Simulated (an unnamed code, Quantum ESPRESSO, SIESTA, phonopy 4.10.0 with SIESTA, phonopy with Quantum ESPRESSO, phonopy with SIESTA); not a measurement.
# PbSe (Pm-3m): converging finite-displacement phonons, part 2 of 2

Aim: how the phonons of PbSe (Pm-3m) from displaced cells move with one setting.

Quantum ESPRESSO 7.5; DFT LDA, scalar-relativistic, plane waves, JTH PAW pseudopotentials (first level; the others are named where they enter).

So far, highest optical zone-centre mode (no LO-TO term) (cm⁻¹): step 5 (from forces to phonons, Quantum ESPRESSO LDA (own cell)) -38.2; step 7 (from forces to phonons, k mesh 16×16×16) 60.1.

### 9. Displaced cells, k mesh 4×4×4

Level of this step: DFT LDA, numerical atomic orbitals (DZP), PseudoDojo norm-conserving pseudopotentials converted to PSML (SIESTA).

forces.py

```python
import os
import numpy as np
from ase.io import read, write
from ase.units import Rydberg
from ase.calculators.siesta import Siesta
from ase.calculators.siesta.parameters import Species
from glob import glob

def calculator(label):
    return Siesta(label='siesta', directory=label, command='mpirun -n 4 siesta < PREFIX.fdf > PREFIX.out', xc='PW92', basis_set='DZP',
                  energy_shift=0.02 * Rydberg, mesh_cutoff=800 * Rydberg, spin='non-polarized', pseudo_path=os.path.abspath('pseudo'), symlink_pseudos=True,
                  species=[Species(symbol=e, basis_set='DZP', pseudopotential=e + '.psml') for e in ['Pb', 'Se']],
                  fdf_arguments={'kgrid.MonkhorstPack': ['4 0 0 0.0', '0 4 0 0.0', '0 0 4 0.0'], 'SCF.DM.Tolerance': 1e-6, 'MaxSCFIterations': 200, 'SCF.MustConverge': True,
                                 'ElectronicTemperature': '0.1 eV', 'SCF.Mixer.Weight': 0.2, 'SCF.Mixer.History': 8, 'Diag.ParallelOverK': True,
                                 'Grid.CellSampling': ['0.5 0.5 0.0', '0.5 0.0 0.5', '0.0 0.5 0.5']})

forces = []
for name in sorted(glob('POSCAR-*')):
    atoms = read(name, format='vasp')
    atoms.calc = calculator(name.replace('POSCAR', 'disp'))
    forces.append(atoms.get_forces())
    print(name, 'energy', round(atoms.get_potential_energy(), 6), 'eV  largest force', round(float(abs(forces[-1]).max()), 5), 'eV/A', flush=True)
np.save('forces.npy', np.array(forces))
```

POSCAR

```
Pb Se
 1.0000000000000000
     3.6609955999999997    0.0000000000000000    0.0000000000000000
     0.0000000000000000    3.6609955999999997    0.0000000000000000
     0.0000000000000000    0.0000000000000000    3.6609955999999997
 Pb  Se 
   1   1
Direct
  0.0000000000000000  0.0000000000000000  0.0000000000000000
  0.5000000000000000  0.5000000000000000  0.5000000000000000
```

displace.py

```python
import phonopy
from phonopy.interface.calculator import read_crystal_structure, write_supercells_with_displacements

cell, info = read_crystal_structure('POSCAR', interface_mode='vasp')
ph = phonopy.Phonopy(cell, supercell_matrix=[1, 1, 1], primitive_matrix='P')
ph.generate_displacements(distance=0.02)
write_supercells_with_displacements('vasp', ph.supercell, ph.supercells_with_displacements)
ph.save('phonopy_disp.yaml')
print(len(ph.supercells_with_displacements), 'displaced supercells of', len(ph.supercell), 'atoms')
```

Started as:

```sh
> python displace.py
> python forces.py
```

The log of the run:

```text
POSCAR-001 energy -5205.904359 eV  largest force 0.00283 eV/A
POSCAR-002 energy -5205.904313 eV  largest force 0.00027 eV/A
```

The largest force components lie between 2.7e-4 and 0.0028 eV/Å; forces this small want a tight SCF. Moving one of two atoms equals moving the other the opposite way, so to first order the two forces should match; they don't, which points to a grid ripple or an electronic state that jumps, and the modes from them can't be trusted. The forces don't sum to zero: up to 0.0030 eV/Å is left over, a ripple of the grid that the frequencies inherit.

### 10. Force constants by phonopy, k mesh 4×4×4

phonons.py

```python
import numpy as np
import phonopy

ph = phonopy.load('phonopy_disp.yaml', produce_fc=False, is_nac=False)
f = np.load('forces.npy')
ph.forces = f - f.mean(axis=1, keepdims=True)
ph.produce_force_constants()
ph.symmetrize_force_constants()
ph.run_qpoints([[0, 0, 0]])
print('THz', np.round(ph.qpoints.frequencies[0], 3))
ph.set_irreps([0, 0, 0], degeneracy_tolerance=0.05)
ph.show_irreps()
```

Started as:

```sh
> python phonons.py
```

The log of the run:

```text
THz [-0.344 -0.344 -0.344 -0.    -0.     0.   ]

-------------------------------
  Irreducible representations
-------------------------------
q-point: [0. 0. 0.]
Point group: m-3m
Point group at q-point: m-3m

Original rotation matrices:

     1         2         3         4         5         6
 --------  --------  --------  --------  --------  --------
  1  0  0  -1  0  0   0 -1  0   0  1  0  -1  0  0   1  0  0
  0  1  0   0 -1  0   1  0  0  -1  0  0   0 -1  0   0  1  0
  0  0  1   0  0 -1   0  0  1   0  0 -1   0  0  1   0  0 -1

     7         8         9        10        11        12
 --------  --------  --------  --------  --------  --------
[...]
13        14        15        16        17        18
 --------  --------  --------  --------  --------  --------
[...]
37        38        39        40        41        42
[...]
43        44        45        46        47        48
[...]
Transformation matrix:

 1.000  0.000  0.000
 0.000  1.000  0.000
 0.000  0.000  1.000

[...]
C4        S4       C4^2       sgh       C2        sgd
[...]
C4^2       sgh       C2        sgd       C3        S6
[...]
C2        sgd       C3        S6        C4        S4
[...]
C3        S6        C2        sgd       C3        S6
[...]
C4        S4        C3        S6        C4        S4
[...]
C3        S6        C2        sgd       C3        S6
 --------  --------  --------  --------  --------  --------
[...]
C2        sgd       C3        S6        C4        S4
 --------  --------  --------  --------  --------  --------
[...]
0  0 -1   0  0  1   0  0 -1   0  0  1   0  0 -1   0  0  1
  0 -1  0   0  1  0  -1  0  0   1  0  0   0  1  0   0 -1  0

Character table:

  1 (  -0.344): T1u
    ( 3,   0.0) ( 3, 180.0) ( 1,   0.0) ( 1, 180.0) ( 1, 180.0) ( 1,   0.0)
    ( 1,   0.0) ( 1, 180.0) ( 1, 180.0) ( 1,   0.0) ( 1, 180.0) ( 1,   0.0)
    ( 1, 180.0) ( 1,   0.0) ( 1, 180.0) ( 1,   0.0) ( 0,   0.0) ( 0,   0.0)
[...]
4 (  -0.000): T1u
[...]
( 0,   0.0) ( 0,   0.0) ( 1, 180.0) ( 1,   0.0) ( 0,   0.0) ( 0,   0.0)
    ( 1, 180.0) ( 1,   0.0) ( 0,   0.0) ( 0,   0.0) ( 1,   0.0) ( 1, 180.0)
```

The highest optical mode goes from 38i cm⁻¹ in the first run to 11i cm⁻¹ in the same cell.

### 11. The two compared: Quantum ESPRESSO LDA JTH PAW 40 (own cell) and SIESTA LDA DZP, k 4x4x4

Numbers from this step:

| Item | Value |
| --- | --- |
| root-mean-square difference | 26.78 cm⁻¹ |
| largest difference | 26.78 cm⁻¹ |

Optical modes, paired by symmetry label. Frequencies side by side, by row:

| q (reciprocal lattice) | mode | Quantum ESPRESSO LDA JTH PAW 40 (own cell) (cm⁻¹) | SIESTA LDA DZP, k 4x4x4 (cm⁻¹) |
| --- | --- | --- | --- |
| 0 0 0 | 1 | -38.25 | -11.47 |
| 0 0 0 | 2 | -38.25 | -11.47 |
| 0 0 0 | 3 | -38.25 | -11.47 |

The largest difference on the solved modes is 26.8 cm⁻¹, 70 % of the first level's largest frequency in size, on a mode that goes from 38i to 11i cm⁻¹.

### 12. Forces on displaced atoms, k mesh 6×6×6

forces.py: that of step 9 with these lines changed.

```diff
@@ -12,3 +12,3 @@
                   species=[Species(symbol=e, basis_set='DZP', pseudopotential=e + '.psml') for e in ['Pb', 'Se']],
-                  fdf_arguments={'kgrid.MonkhorstPack': ['4 0 0 0.0', '0 4 0 0.0', '0 0 4 0.0'], 'SCF.DM.Tolerance': 1e-6, 'MaxSCFIterations': 200, 'SCF.MustConverge': True,
+                  fdf_arguments={'kgrid.MonkhorstPack': ['6 0 0 0.0', '0 6 0 0.0', '0 0 6 0.0'], 'SCF.DM.Tolerance': 1e-6, 'MaxSCFIterations': 200, 'SCF.MustConverge': True,
                                  'ElectronicTemperature': '0.1 eV', 'SCF.Mixer.Weight': 0.2, 'SCF.Mixer.History': 8, 'Diag.ParallelOverK': True,
```

POSCAR is that of step 9.

displace.py is that of step 9.

Started as:

```sh
> python displace.py
> python forces.py
```

The log of the run:

```text
POSCAR-001 energy -5206.022762 eV  largest force 0.01434 eV/A
POSCAR-002 energy -5206.022715 eV  largest force 0.01444 eV/A
```

The largest force component is 0.014 eV/Å. The forces don't sum to zero: up to 0.0030 eV/Å is left over, a ripple of the grid that the frequencies inherit.

### 13. From forces to phonons, k mesh 6×6×6

phonons.py is that of step 10.

Started as:

```sh
> python phonons.py
```

The log of the run:

```text
THz [-0.    -0.     0.     1.706  1.706  1.706]

-------------------------------
  Irreducible representations
-------------------------------
q-point: [0. 0. 0.]
Point group: m-3m
Point group at q-point: m-3m

Original rotation matrices:

     1         2         3         4         5         6
 --------  --------  --------  --------  --------  --------
  1  0  0  -1  0  0   0 -1  0   0  1  0  -1  0  0   1  0  0
  0  1  0   0 -1  0   1  0  0  -1  0  0   0 -1  0   0  1  0
  0  0  1   0  0 -1   0  0  1   0  0 -1   0  0  1   0  0 -1

     7         8         9        10        11        12
 --------  --------  --------  --------  --------  --------
[...]
13        14        15        16        17        18
 --------  --------  --------  --------  --------  --------
[...]
37        38        39        40        41        42
[...]
43        44        45        46        47        48
[...]
Transformation matrix:

 1.000  0.000  0.000
 0.000  1.000  0.000
 0.000  0.000  1.000

[...]
C4        S4       C4^2       sgh       C2        sgd
[...]
C4^2       sgh       C2        sgd       C3        S6
[...]
C2        sgd       C3        S6        C4        S4
[...]
C3        S6        C2        sgd       C3        S6
[...]
C4        S4        C3        S6        C4        S4
[...]
C3        S6        C2        sgd       C3        S6
 --------  --------  --------  --------  --------  --------
[...]
C2        sgd       C3        S6        C4        S4
 --------  --------  --------  --------  --------  --------
[...]
0  0 -1   0  0  1   0  0 -1   0  0  1   0  0 -1   0  0  1
  0 -1  0   0  1  0  -1  0  0   1  0  0   0  1  0   0 -1  0

Character table:

  1 (  -0.000): T1u
    ( 3,   0.0) ( 3, 180.0) ( 1,   0.0) ( 1, 180.0) ( 1, 180.0) ( 1,   0.0)
    ( 1,   0.0) ( 1, 180.0) ( 1, 180.0) ( 1,   0.0) ( 1, 180.0) ( 1,   0.0)
    ( 1, 180.0) ( 1,   0.0) ( 1, 180.0) ( 1,   0.0) ( 0,   0.0) ( 0,   0.0)
[...]
4 (   1.706): T1u
[...]
( 0,   0.0) ( 0,   0.0) ( 1, 180.0) ( 1,   0.0) ( 0,   0.0) ( 0,   0.0)
    ( 1, 180.0) ( 1,   0.0) ( 0,   0.0) ( 0,   0.0) ( 1,   0.0) ( 1, 180.0)
```

The highest optical mode goes from 38i cm⁻¹ in the first run to 57 cm⁻¹ in the same cell. The imaginary modes of the first level are gone.

### 14. Side by side: Quantum ESPRESSO LDA JTH PAW 40 (own cell) and SIESTA LDA DZP, k 6x6x6

Worked out from the results:

- root-mean-square difference: 95.15 cm⁻¹
- largest difference: 95.15 cm⁻¹

Optical modes, paired by symmetry label. Frequencies side by side, by row:

| q (reciprocal lattice) | mode | Quantum ESPRESSO LDA JTH PAW 40 (own cell) (cm⁻¹) | SIESTA LDA DZP, k 6x6x6 (cm⁻¹) |
| --- | --- | --- | --- |
| 0 0 0 | 1 | -38.25 | 56.9 |
| 0 0 0 | 2 | -38.25 | 56.9 |
| 0 0 0 | 3 | -38.25 | 56.9 |

The largest difference on the solved modes is 95.2 cm⁻¹, 249 % of the first level's largest frequency in size, on a mode that goes from 38i to 57 cm⁻¹.

### 15. Forces on displaced atoms, k mesh 9×9×9

forces.py: that of step 12 with these lines changed.

```diff
@@ -12,3 +12,3 @@
                   species=[Species(symbol=e, basis_set='DZP', pseudopotential=e + '.psml') for e in ['Pb', 'Se']],
-                  fdf_arguments={'kgrid.MonkhorstPack': ['6 0 0 0.0', '0 6 0 0.0', '0 0 6 0.0'], 'SCF.DM.Tolerance': 1e-6, 'MaxSCFIterations': 200, 'SCF.MustConverge': True,
+                  fdf_arguments={'kgrid.MonkhorstPack': ['9 0 0 0.0', '0 9 0 0.0', '0 0 9 0.0'], 'SCF.DM.Tolerance': 1e-6, 'MaxSCFIterations': 200, 'SCF.MustConverge': True,
                                  'ElectronicTemperature': '0.1 eV', 'SCF.Mixer.Weight': 0.2, 'SCF.Mixer.History': 8, 'Diag.ParallelOverK': True,
```

POSCAR is that of step 12.

displace.py is that of step 12.

Started as:

```sh
> python displace.py
> python forces.py
```

The log of the run:

```text
POSCAR-001 energy -5206.020749 eV  largest force 0.01598 eV/A
POSCAR-002 energy -5206.020703 eV  largest force 0.01608 eV/A
```

The largest force component is 0.016 eV/Å. The forces don't sum to zero: up to 0.0030 eV/Å is left over, a ripple of the grid that the frequencies inherit.

### 16. Force constants by phonopy, k mesh 9×9×9

phonons.py is that of step 13.

Started as:

```sh
> python phonons.py
```

The log of the run:

```text
THz [-0.    -0.     0.     1.806  1.806  1.806]

-------------------------------
  Irreducible representations
-------------------------------
q-point: [0. 0. 0.]
Point group: m-3m
Point group at q-point: m-3m

Original rotation matrices:

     1         2         3         4         5         6
 --------  --------  --------  --------  --------  --------
  1  0  0  -1  0  0   0 -1  0   0  1  0  -1  0  0   1  0  0
  0  1  0   0 -1  0   1  0  0  -1  0  0   0 -1  0   0  1  0
  0  0  1   0  0 -1   0  0  1   0  0 -1   0  0  1   0  0 -1

     7         8         9        10        11        12
 --------  --------  --------  --------  --------  --------
[...]
13        14        15        16        17        18
 --------  --------  --------  --------  --------  --------
[...]
37        38        39        40        41        42
[...]
43        44        45        46        47        48
[...]
Transformation matrix:

 1.000  0.000  0.000
 0.000  1.000  0.000
 0.000  0.000  1.000

[...]
C4        S4       C4^2       sgh       C2        sgd
[...]
C4^2       sgh       C2        sgd       C3        S6
[...]
C2        sgd       C3        S6        C4        S4
[...]
C3        S6        C2        sgd       C3        S6
[...]
C4        S4        C3        S6        C4        S4
[...]
C3        S6        C2        sgd       C3        S6
 --------  --------  --------  --------  --------  --------
[...]
C2        sgd       C3        S6        C4        S4
 --------  --------  --------  --------  --------  --------
[...]
0  0 -1   0  0  1   0  0 -1   0  0  1   0  0 -1   0  0  1
  0 -1  0   0  1  0  -1  0  0   1  0  0   0  1  0   0 -1  0

Character table:

  1 (  -0.000): T1u
    ( 3,   0.0) ( 3, 180.0) ( 1,   0.0) ( 1, 180.0) ( 1, 180.0) ( 1,   0.0)
    ( 1,   0.0) ( 1, 180.0) ( 1, 180.0) ( 1,   0.0) ( 1, 180.0) ( 1,   0.0)
    ( 1, 180.0) ( 1,   0.0) ( 1, 180.0) ( 1,   0.0) ( 0,   0.0) ( 0,   0.0)
[...]
4 (   1.806): T1u
[...]
( 0,   0.0) ( 0,   0.0) ( 1, 180.0) ( 1,   0.0) ( 0,   0.0) ( 0,   0.0)
    ( 1, 180.0) ( 1,   0.0) ( 0,   0.0) ( 0,   0.0) ( 1,   0.0) ( 1, 180.0)
```

The highest optical mode goes from 38i cm⁻¹ in the first run to 60 cm⁻¹ in the same cell. The imaginary modes of the first level are gone.

### 17. Side by side: Quantum ESPRESSO LDA JTH PAW 40 (own cell) and SIESTA LDA DZP, k 9x9x9

Worked out from the results:

| Property | Result |
| --- | --- |
| root-mean-square difference | 98.49 cm⁻¹ |
| largest difference | 98.49 cm⁻¹ |

Optical modes, paired by symmetry label. Frequencies side by side, by row:

| q (reciprocal lattice) | mode | Quantum ESPRESSO LDA JTH PAW 40 (own cell) (cm⁻¹) | SIESTA LDA DZP, k 9x9x9 (cm⁻¹) |
| --- | --- | --- | --- |
| 0 0 0 | 1 | -38.25 | 60.24 |
| 0 0 0 | 2 | -38.25 | 60.24 |
| 0 0 0 | 3 | -38.25 | 60.24 |

The largest difference on the solved modes is 98.5 cm⁻¹, 257 % of the first level's largest frequency in size, on a mode that goes from 38i to 60 cm⁻¹.

### 18. Forces on displaced atoms, k mesh 12×12×12

forces.py: that of step 15 with these lines changed.

```diff
@@ -12,3 +12,3 @@
                   species=[Species(symbol=e, basis_set='DZP', pseudopotential=e + '.psml') for e in ['Pb', 'Se']],
-                  fdf_arguments={'kgrid.MonkhorstPack': ['9 0 0 0.0', '0 9 0 0.0', '0 0 9 0.0'], 'SCF.DM.Tolerance': 1e-6, 'MaxSCFIterations': 200, 'SCF.MustConverge': True,
+                  fdf_arguments={'kgrid.MonkhorstPack': ['12 0 0 0.0', '0 12 0 0.0', '0 0 12 0.0'], 'SCF.DM.Tolerance': 1e-6, 'MaxSCFIterations': 200, 'SCF.MustConverge': True,
                                  'ElectronicTemperature': '0.1 eV', 'SCF.Mixer.Weight': 0.2, 'SCF.Mixer.History': 8, 'Diag.ParallelOverK': True,
```

POSCAR is that of step 15.

displace.py is that of step 15.

Started as:

```sh
> python displace.py
> python forces.py
```

The log of the run:

```text
POSCAR-001 energy -5206.029628 eV  largest force 0.01593 eV/A
POSCAR-002 energy -5206.029581 eV  largest force 0.01602 eV/A
```

The largest force component is 0.016 eV/Å. The forces don't sum to zero: up to 0.0030 eV/Å is left over, a ripple of the grid that the frequencies inherit.

### 19. From forces to phonons, k mesh 12×12×12

phonons.py is that of step 16.

Started as:

```sh
> python phonons.py
```

The log of the run:

```text
THz [-0.     0.     0.     1.803  1.803  1.803]

-------------------------------
  Irreducible representations
-------------------------------
q-point: [0. 0. 0.]
Point group: m-3m
Point group at q-point: m-3m

Original rotation matrices:

     1         2         3         4         5         6
 --------  --------  --------  --------  --------  --------
  1  0  0  -1  0  0   0 -1  0   0  1  0  -1  0  0   1  0  0
  0  1  0   0 -1  0   1  0  0  -1  0  0   0 -1  0   0  1  0
  0  0  1   0  0 -1   0  0  1   0  0 -1   0  0  1   0  0 -1

     7         8         9        10        11        12
 --------  --------  --------  --------  --------  --------
[...]
13        14        15        16        17        18
 --------  --------  --------  --------  --------  --------
[...]
37        38        39        40        41        42
[...]
43        44        45        46        47        48
[...]
Transformation matrix:

 1.000  0.000  0.000
 0.000  1.000  0.000
 0.000  0.000  1.000

[...]
C4        S4       C4^2       sgh       C2        sgd
[...]
C4^2       sgh       C2        sgd       C3        S6
[...]
C2        sgd       C3        S6        C4        S4
[...]
C3        S6        C2        sgd       C3        S6
[...]
C4        S4        C3        S6        C4        S4
[...]
C3        S6        C2        sgd       C3        S6
 --------  --------  --------  --------  --------  --------
[...]
C2        sgd       C3        S6        C4        S4
 --------  --------  --------  --------  --------  --------
[...]
0  0 -1   0  0  1   0  0 -1   0  0  1   0  0 -1   0  0  1
  0 -1  0   0  1  0  -1  0  0   1  0  0   0  1  0   0 -1  0

Character table:

  1 (  -0.000): T1u
    ( 3,   0.0) ( 3, 180.0) ( 1,   0.0) ( 1, 180.0) ( 1, 180.0) ( 1,   0.0)
    ( 1,   0.0) ( 1, 180.0) ( 1, 180.0) ( 1,   0.0) ( 1, 180.0) ( 1,   0.0)
    ( 1, 180.0) ( 1,   0.0) ( 1, 180.0) ( 1,   0.0) ( 0,   0.0) ( 0,   0.0)
[...]
4 (   1.803): T1u
[...]
( 0,   0.0) ( 0,   0.0) ( 1, 180.0) ( 1,   0.0) ( 0,   0.0) ( 0,   0.0)
    ( 1, 180.0) ( 1,   0.0) ( 0,   0.0) ( 0,   0.0) ( 1,   0.0) ( 1, 180.0)
```

The highest optical mode goes from 38i cm⁻¹ in the first run to 60 cm⁻¹ in the same cell. The imaginary modes of the first level are gone.

### 20. The two compared: Quantum ESPRESSO LDA JTH PAW 40 (own cell) and SIESTA LDA DZP, k 12x12x12

Worked out from the results:

```yaml
root_mean_square_difference: 98.38 cm⁻¹
largest_difference: 98.38 cm⁻¹
```

Optical modes, paired by symmetry label. Frequencies side by side, by row:

| q (reciprocal lattice) | mode | Quantum ESPRESSO LDA JTH PAW 40 (own cell) (cm⁻¹) | SIESTA LDA DZP, k 12x12x12 (cm⁻¹) |
| --- | --- | --- | --- |
| 0 0 0 | 1 | -38.25 | 60.13 |
| 0 0 0 | 2 | -38.25 | 60.13 |
| 0 0 0 | 3 | -38.25 | 60.13 |

The largest difference on the solved modes is 98.4 cm⁻¹, 257 % of the first level's largest frequency in size, on a mode that goes from 38i to 60 cm⁻¹.

### 21. The ladder

Results are set side by side.

Optical modes at the zone centre, no LO-TO term. Levels:

| level | volume (Å³/atom) | highest (cm⁻¹) | median (cm⁻¹) | lowest optical (cm⁻¹) | imaginary modes |
| --- | --- | --- | --- | --- | --- |
| Quantum ESPRESSO LDA JTH PAW 40 (own cell) | 24.53 | -38.2 | -38.2 | -38.2 | 3 |
| SIESTA LDA DZP, k 16x16x16 | 24.53 | 60.1 | 60.1 | 60.1 | 0 |
| SIESTA LDA DZP, k 4x4x4 | 24.53 | -11.5 | -11.5 | -11.5 | 3 |
| SIESTA LDA DZP, k 6x6x6 | 24.53 | 56.9 | 56.9 | 56.9 | 0 |
| SIESTA LDA DZP, k 9x9x9 | 24.53 | 60.2 | 60.2 | 60.2 | 0 |
| SIESTA LDA DZP, k 12x12x12 | 24.53 | 60.1 | 60.1 | 60.1 | 0 |

The highest mode spans -38.2 to 60.2 cm⁻¹ over the rows.

### 22. Outcome

| Item | Value |
| --- | --- |
| space group after relaxation | Pm-3m |
| highest and lowest optical mode, Quantum ESPRESSO LDA JTH PAW 40 (own cell) | -38 and -38 cm⁻¹ |
| highest and lowest optical mode, SIESTA LDA DZP, k 16x16x16 | 60 and 60 cm⁻¹ |
| highest and lowest optical mode, SIESTA LDA DZP, k 4x4x4 | -12 and -12 cm⁻¹ |
| highest and lowest optical mode, SIESTA LDA DZP, k 6x6x6 | 57 and 57 cm⁻¹ |
| highest and lowest optical mode, SIESTA LDA DZP, k 9x9x9 | 60 and 60 cm⁻¹ |
| highest and lowest optical mode, SIESTA LDA DZP, k 12x12x12 | 60 and 60 cm⁻¹ |
| highest optical zone-centre mode (no LO-TO term) (first level) | -38.2 cm⁻¹ |

What this shows: Beside k 16x16x16, k 9x9x9 and k 12x12x12 hold all modes within the tolerance of 1 cm⁻¹, while k 4x4x4 moves one by 71.5 cm⁻¹. Against the plane-wave reference k 16x16x16 misses by 257 % of its largest frequency in size (root mean square), an offset that the series doesn't resolve (program, basis, potentials); k 4x4x4 comes nearer, at 70 %. With Quantum ESPRESSO LDA the optical modes of PbSe at the zone centre lie at 38i cm⁻¹, so the structure is a saddle point at this level. Only Quantum ESPRESSO LDA JTH PAW 40 (own cell) and SIESTA LDA DZP, k 4x4x4 have imaginary modes at the zone centre. All members share one cell. These are harmonic frequencies at zero temperature: anharmonic shifts and linewidths and thermal expansion are left out. Spin-orbit coupling is left out, which can matter for the heavy elements here. The functional closes or nearly closes the gap here, so the crystal was run with smearing as for a metal, whatever it is in nature. The unnamed code's run uses PAW files made for PBE under another functional. The structure comes from a database and need not be the phase that is stable at ambient conditions. The electrons are smeared by 0.1 eV in the forces, which acts like an electron temperature; in a metal or semimetal, modes can move by several per cent with it and with the k mesh.

[Host names and launcher messages were left out of these logs when they were recorded.]

[Logs are printed without paths, hosts, clocks, repeated set-up lines and the standing remarks that a program may print on its own settings, such as how far it seeks lower states.]

[Hosts, paths, dates, database ids (printed as entryN), source tags and the programs' standing remarks are cut or masked in the printed files.]
